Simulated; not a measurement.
# Collinear magnetic orders of CoO

Does CoO prefer parallel or opposed moments?

Main program and level: unnamed code; PBEsol with U = 3.5 eV on Co d; plane-wave spin-polarised DFT, collinear, default PAW files, self-consistent single point.

This is a report of a sequence of runs, with most program output left out.

## (1) The structure

Symmetry: I4/mmm, No. 139, tetragonal system. The conventional cell has a = 3.016 Å, b = 3.016 Å, c = 4.214 Å, α = 90.00°, β = 90.00°, γ = 90.00°. Nearest to Co lie 6 O at 2.11 to 2.13 Å. Nearest to O lie 6 Co at 2.11 to 2.13 Å. Farther neighbours and most contacts between anions are not listed.

## (2) Start 1: ferro +

A self-consistent run from these starting moments shows which magnetic state they lead to.

All moments start parallel, the simplest order.

Contents of input.yaml:

```yaml
crystal:
  lattice:
    - [-1.508, 1.508, 2.1072475377]
    - [1.508, -1.508, 2.1072475377]
    - [1.508, 1.508, -2.1072475377]
  atoms:
    - { symbol: Co, position: [0.0, 0.0, 0.0], spin: 3.0 }
    - { symbol: O, position: [0.5, 0.5, 0.0] }
magnetization:
  spin_polarized: true
kpoints:
  mp_grid: { grid: [14, 14, 14] }
hamiltonian:
  xc: pbesol
  hubbard: { sites: [{ species: Co, l: d, u_eff: 3.5 }] }
scf:
  occupations: { method: fermi_dirac, width: 0.02 }
checkpoint:
  write: ground.run
  compress: false
  write_wavefunctions: false
  write_every: 100000
```

Run with:

```bash
$ dft run input.yaml --threads 4 --pin off --max-ram 8192MiB --backend cpu --events-out ev --progress --plain --runs-dir out
```

The job ended after 50 s (4 threads of Intel Xeon 6975P-C (Granite Rapids), shared host; peak memory 2.8 GiB; 3 min of CPU time).

Site moment by atom:

```tsv
atom	site moment (μB)
Co1	2.59
O2	0.24
```

The run ends ferromagnetic, with moments up to 2.59 μB.

## (3) Order 2, typed as antiferro q=(0,0,1/2) +−

Wavevectors q are in fractions of the reciprocal vectors of the first cell as typed.

Now an order with opposed moments, at the same cutoff and smearing.

The shells start from the occupation matrices of the lowest run so far, in the hope that the orders share one orbital state.

The cell is doubled to 4 atoms to hold this order.

Contents of input.yaml:

```yaml
crystal:
  lattice:
    - [-1.508, 1.508, 2.1072475377]
    - [1.508, -1.508, 2.1072475377]
    - [3.016, 3.016, -4.2144950754]
  atoms:
    - { symbol: Co, position: [0.0, 0.0, 0.0], spin: 3.0 }
    - { symbol: Co, position: [0.0, 0.0, 0.5], spin: -3.0 }
    - { symbol: O, position: [0.5, 0.5, 0.0] }
    - { symbol: O, position: [0.5, 0.5, 0.5] }
magnetization:
  spin_polarized: true
kpoints:
  mp_grid: { grid: [14, 14, 7] }
hamiltonian:
  xc: pbesol
  hubbard:
    occupation_matrices:
      a0_more:
        matrix:
          - [0.9961, 0.0, 0.0, 0.0, 0.0]
          - [0.0, 0.998, 0.0, 0.0, 0.0]
          - [0.0, 0.0, 0.998, 0.0, 0.0001]
          - [0.0, 0.0, 0.0, 0.998, 0.0]
          - [0.0, 0.0, 0.0001, 0.0, 0.9964]
      a0_less:
        matrix:
          - [0.1689, -0.0874, 0.0, -0.1309, 0.0]
          - [-0.0874, 0.3345, 0.0, 0.4169, 0.0]
          - [0.0, 0.0, 0.9564, 0.0, -0.1581]
          - [-0.1309, 0.4169, 0.0, 0.6782, 0.0]
          - [0.0, 0.0, -0.1581, 0.0, 0.1634]
    sites:
      - { site: 0, l: d, u_eff: 3.5, starting_ns: [{ spin: up, occupation_matrix: a0_more }, { spin: down, occupation_matrix: a0_less }] }
      - { site: 1, l: d, u_eff: 3.5, starting_ns: [{ spin: up, occupation_matrix: a0_less }, { spin: down, occupation_matrix: a0_more }] }
scf:
  occupations: { method: fermi_dirac, width: 0.02 }
  lower_state_search: "off"
checkpoint:
  write: ground.run
  compress: false
  write_wavefunctions: false
  write_every: 100000
```

Elapsed: 17 s, on 4 threads; peak memory 1.6 GiB.

Site moment by atom:

```tsv
atom	site moment (μB)
Co1	2.58
Co2	-2.58
O3	0.08
O4	-0.08
```

The run ends antiferromagnetic, with moments up to 2.58 μB, 9.78 meV an atom above the first run in free energy.

## (4) Start 3: antiferro q=(1/2,1/2,1/2) +−

The shells start from the occupation matrices of the lowest run so far, in the hope that the orders share one orbital state.

The cell is doubled to 4 atoms to hold this order.

This run holds the same structure in another cell (a 2.998 → 5.996 Å, b 2.998 → 4.214 Å, c 5.996 → 3.016 Å, α 119.6 → 90.0°, β 119.6 → 59.8°, γ 90.7 → 45.3°).

Edit input.yaml of step 3 so:

```diff
@@ -2,10 +2,10 @@
   lattice:
-    - [-1.508, 1.508, 2.1072475377]
-    - [1.508, -1.508, 2.1072475377]
-    - [3.016, 3.016, -4.2144950754]
+    - [-3.016, 3.016, 4.2144950754]
+    - [0.0, 0.0, 4.2144950754]
+    - [0.0, 3.016, 0.0]
   atoms:
     - { symbol: Co, position: [0.0, 0.0, 0.0], spin: 3.0 }
-    - { symbol: Co, position: [0.0, 0.0, 0.5], spin: -3.0 }
+    - { symbol: Co, position: [0.5, 0.0, 0.0], spin: -3.0 }
+    - { symbol: O, position: [0.0, 0.5, 0.0] }
     - { symbol: O, position: [0.5, 0.5, 0.0] }
-    - { symbol: O, position: [0.5, 0.5, 0.5] }
 magnetization:
@@ -13,3 +13,3 @@
 kpoints:
-  mp_grid: { grid: [14, 14, 7] }
+  mp_grid: { grid: [7, 14, 14] }
 hamiltonian:
```

Run time: 10 s. Hardware: 4 threads; peak memory 1.1 GiB.

Site moment by atom:

```tsv
atom	site moment (μB)
Co1	2.58
Co2	-2.58
O3	-0.08
O4	0.08
```

The run ends antiferromagnetic, with moments up to 2.58 μB, 10.1 meV an atom above the first run in free energy.

## (5) Run 4 (antiferro q=(0,1/2,0) +−)

To compare like with like, the orbital state of the lowest run so far is carried over.

This order needs a doubled cell of 4 atoms.

This run holds the same structure in another cell (a 5.996 → 2.998 Å, b 4.214 → 5.996 Å, c 3.016 → 2.998 Å, α 90.0 → 119.6°, β 59.8 → 119.6°, γ 45.3 → 90.7°).

input.yaml, the sections that differ from step 4:

```yaml
crystal:
  lattice:
    - [-1.508, 1.508, 2.1072475377]
    - [3.016, -3.016, 4.2144950754]
    - [1.508, 1.508, -2.1072475377]
  atoms:
    - { symbol: Co, position: [0.0, 0.0, 0.0], spin: 3.0 }
    - { symbol: Co, position: [0.0, 0.5, 0.0], spin: -3.0 }
    - { symbol: O, position: [0.5, 0.25, 0.0] }
    - { symbol: O, position: [0.5, 0.75, 0.0] }
kpoints:
  mp_grid: { grid: [14, 7, 14] }
# magnetization, hamiltonian, scf, checkpoint: as in step 4
```

Elapsed: 9.8 s, on 4 threads; peak memory 1.1 GiB; 37 s of CPU time.

The run ends antiferromagnetic, with moments up to 2.51 μB, 51.5 meV an atom below the first run in free energy.

## (6) Start 5: ferro +

The same order again, its shells started from the orbital state of the lowest run.

Contents of input.yaml:

```yaml
crystal:
  lattice:
    - [-1.508, 1.508, 2.1072475377]
    - [1.508, -1.508, 2.1072475377]
    - [1.508, 1.508, -2.1072475377]
  atoms:
    - { symbol: Co, position: [0.0, 0.0, 0.0], spin: 3.0 }
    - { symbol: O, position: [0.5, 0.5, 0.0] }
magnetization:
  spin_polarized: true
kpoints:
  mp_grid: { grid: [14, 14, 14] }
hamiltonian:
  xc: pbesol
  hubbard:
    occupation_matrices:
      a0_more:
        matrix:
          - [0.991, -0.0003, 0.0, -0.0004, 0.0]
          - [-0.0003, 0.9975, 0.0, -0.0007, 0.0]
          - [0.0, 0.0, 0.9964, 0.0, -0.0005]
          - [-0.0004, -0.0007, 0.0, 0.997, 0.0]
          - [0.0, 0.0, -0.0005, 0.0, 0.9915]
      a0_less:
        matrix:
          - [0.1874, -0.0828, 0.0, -0.1247, 0.0]
          - [-0.0828, 0.3346, 0.0, 0.4189, 0.0]
          - [0.0, 0.0, 0.9618, 0.0, -0.151]
          - [-0.1247, 0.4189, 0.0, 0.6832, 0.0]
          - [0.0, 0.0, -0.151, 0.0, 0.181]
    sites:
      - { site: 0, l: d, u_eff: 3.5, starting_ns: [{ spin: up, occupation_matrix: a0_more }, { spin: down, occupation_matrix: a0_less }] }
scf:
  occupations: { method: fermi_dirac, width: 0.02 }
  lower_state_search: "off"
checkpoint:
  write: ground.run
  compress: false
  write_wavefunctions: false
  write_every: 100000
```

The job ended after 4.5 s (4 threads; peak memory 0.75 GiB; 16 s of CPU time).

The run ends ferromagnetic, with moments up to 2.59 μB.

It ends on the same state as the earlier run of this order.

## (7) Start 6: antiferro q=(0,0,1/2) +−

An open shell under U can end in several orbital states, so this order is run again from the occupation matrices of the lowest run so far.

Edit input.yaml of step 6 so:

```diff
@@ -4,6 +4,8 @@
     - [1.508, -1.508, 2.1072475377]
-    - [1.508, 1.508, -2.1072475377]
+    - [3.016, 3.016, -4.2144950754]
   atoms:
     - { symbol: Co, position: [0.0, 0.0, 0.0], spin: 3.0 }
+    - { symbol: Co, position: [0.0, 0.0, 0.5], spin: -3.0 }
     - { symbol: O, position: [0.5, 0.5, 0.0] }
+    - { symbol: O, position: [0.5, 0.5, 0.5] }
 magnetization:
@@ -11,3 +13,3 @@
 kpoints:
-  mp_grid: { grid: [14, 14, 14] }
+  mp_grid: { grid: [14, 14, 7] }
 hamiltonian:
@@ -32,2 +34,3 @@
       - { site: 0, l: d, u_eff: 3.5, starting_ns: [{ spin: up, occupation_matrix: a0_more }, { spin: down, occupation_matrix: a0_less }] }
+      - { site: 1, l: d, u_eff: 3.5, starting_ns: [{ spin: up, occupation_matrix: a0_less }, { spin: down, occupation_matrix: a0_more }] }
 scf:
```

It took 17 s on 4 threads; peak memory 1.6 GiB; 64 s of CPU time.

The run ends antiferromagnetic, with moments up to 2.58 μB, 9.78 meV an atom above the first run in free energy.

It ends on the same state as the earlier run of this order.

## (8) Start 7: antiferro q=(1/2,1/2,1/2) +−

An open shell under U can end in several orbital states, so this order is run again from the occupation matrices of the lowest run so far.

Edit input.yaml of step 7 so:

```diff
@@ -2,10 +2,10 @@
   lattice:
-    - [-1.508, 1.508, 2.1072475377]
-    - [1.508, -1.508, 2.1072475377]
-    - [3.016, 3.016, -4.2144950754]
+    - [-3.016, 3.016, 4.2144950754]
+    - [0.0, 0.0, 4.2144950754]
+    - [0.0, 3.016, 0.0]
   atoms:
     - { symbol: Co, position: [0.0, 0.0, 0.0], spin: 3.0 }
-    - { symbol: Co, position: [0.0, 0.0, 0.5], spin: -3.0 }
+    - { symbol: Co, position: [0.5, 0.0, 0.0], spin: -3.0 }
+    - { symbol: O, position: [0.0, 0.5, 0.0] }
     - { symbol: O, position: [0.5, 0.5, 0.0] }
-    - { symbol: O, position: [0.5, 0.5, 0.5] }
 magnetization:
@@ -13,3 +13,3 @@
 kpoints:
-  mp_grid: { grid: [14, 14, 7] }
+  mp_grid: { grid: [7, 14, 14] }
 hamiltonian:
```

The job ended after 10 s (4 threads; peak memory 1.1 GiB; 39 s of CPU time).

The run ends antiferromagnetic, with moments up to 2.58 μB, 10.1 meV an atom above the first run in free energy.

It ends on the same state as the earlier run of this order.

## (9) Energies of the orders

Lowest of the starts tried; no proof of the ground state. Ranking, by row:

```tsv
typed order	final state	order kept	energy over the lowest (meV an atom)	energy (meV a magnetic atom)	largest moment (μB)	net moment (μB a cell)	atoms
antiferro q=(0,1/2,0) +-	antiferromagnetic	yes	0	0	2.512	0	4
ferro +	ferromagnetic	yes	51.52	103	2.585	3	2
antiferro q=(0,0,1/2) +-	antiferromagnetic	yes	61.31	122.6	2.578	0	4
antiferro q=(1/2,1/2,1/2) +-	antiferromagnetic	yes	61.61	123.2	2.577	0	4
```

## (10) Do the couplings give these energies?

Couplings from a run on the lowest state (constrained moments), the nearest shells, then any above a tenth of the largest J:

```tsv
pair	distance (Å)	mean J (meV)	range within the shell (meV)
Co–Co	3.00	1.23	1.7
Co–Co	3.02	1.13	1.5
Co–Co	4.21	-7.70	0
Co–Co	4.27	-7.63	0
Co–Co	5.18	0.0136	0.021
Co–Co	5.21	0.0164	0.014
Co–Co	6.00	-0.116	0
Co–Co	6.03	-0.133	0
```

With E = −Σ J e·e over ordered pairs, summed pair by pair out to 9.51 Å, the orders cost (meV a magnetic atom):

```tsv
typed order	self-consistent	from the couplings
antiferro q=(0,1/2,0) +-	0.0	0.0
ferro +	103.0	87.6
antiferro q=(0,0,1/2) +-	122.6	105.4
antiferro q=(1/2,1/2,1/2) +-	123.2	106.1
```

## (11) Summary of results

```yaml
lowest_state_found: antiferromagnetic (typed antiferro q=(0,1/2,0) +−)
largest_site_moment_in_that_state: 2.51 μB
net_moment_a_cell_in_that_state: 0 μB
next_state: ferromagnetic, 103 meV a magnetic atom higher
```

What this shows: Of the runs that finished, the antiferromagnetic state from the start «antiferro q=(0,1/2,0) +−» lies lowest, with moments up to 2.51 μB, 103 meV a magnetic atom below the next, a ferromagnetic state. The moments on Co change by no more than 3 % between the orders, so they keep their size. The couplings rank the orders as the self-consistent runs do; the largest miss is 17.2 meV, on an order at 123 meV.

What this leaves open: Only 4 distinct end states were reached, which is no proof of the ground state: further patterns and wavevectors are not in the ranking. The cell is a database entry; whether it is the phase that this substance takes at low temperature was not checked, so the results belong to this structure alone. The program's own search for lower states was off in the run that this rests on.

[Logs and program files are shortened in this print: banners, set-up blocks, solver, clock and traceback lines can be left out without a mark of their own.]

[Logs are printed without paths, hosts, clocks, repeated set-up lines and the standing remarks that a program may print on its own settings, such as how far it seeks lower states.]

[Hosts, paths, dates, database ids (printed as entryN), source tags and the programs' standing remarks are cut or masked in the printed files.]

[Where a cell is said to come from a database of computed structures, the database is the Materials Project.]
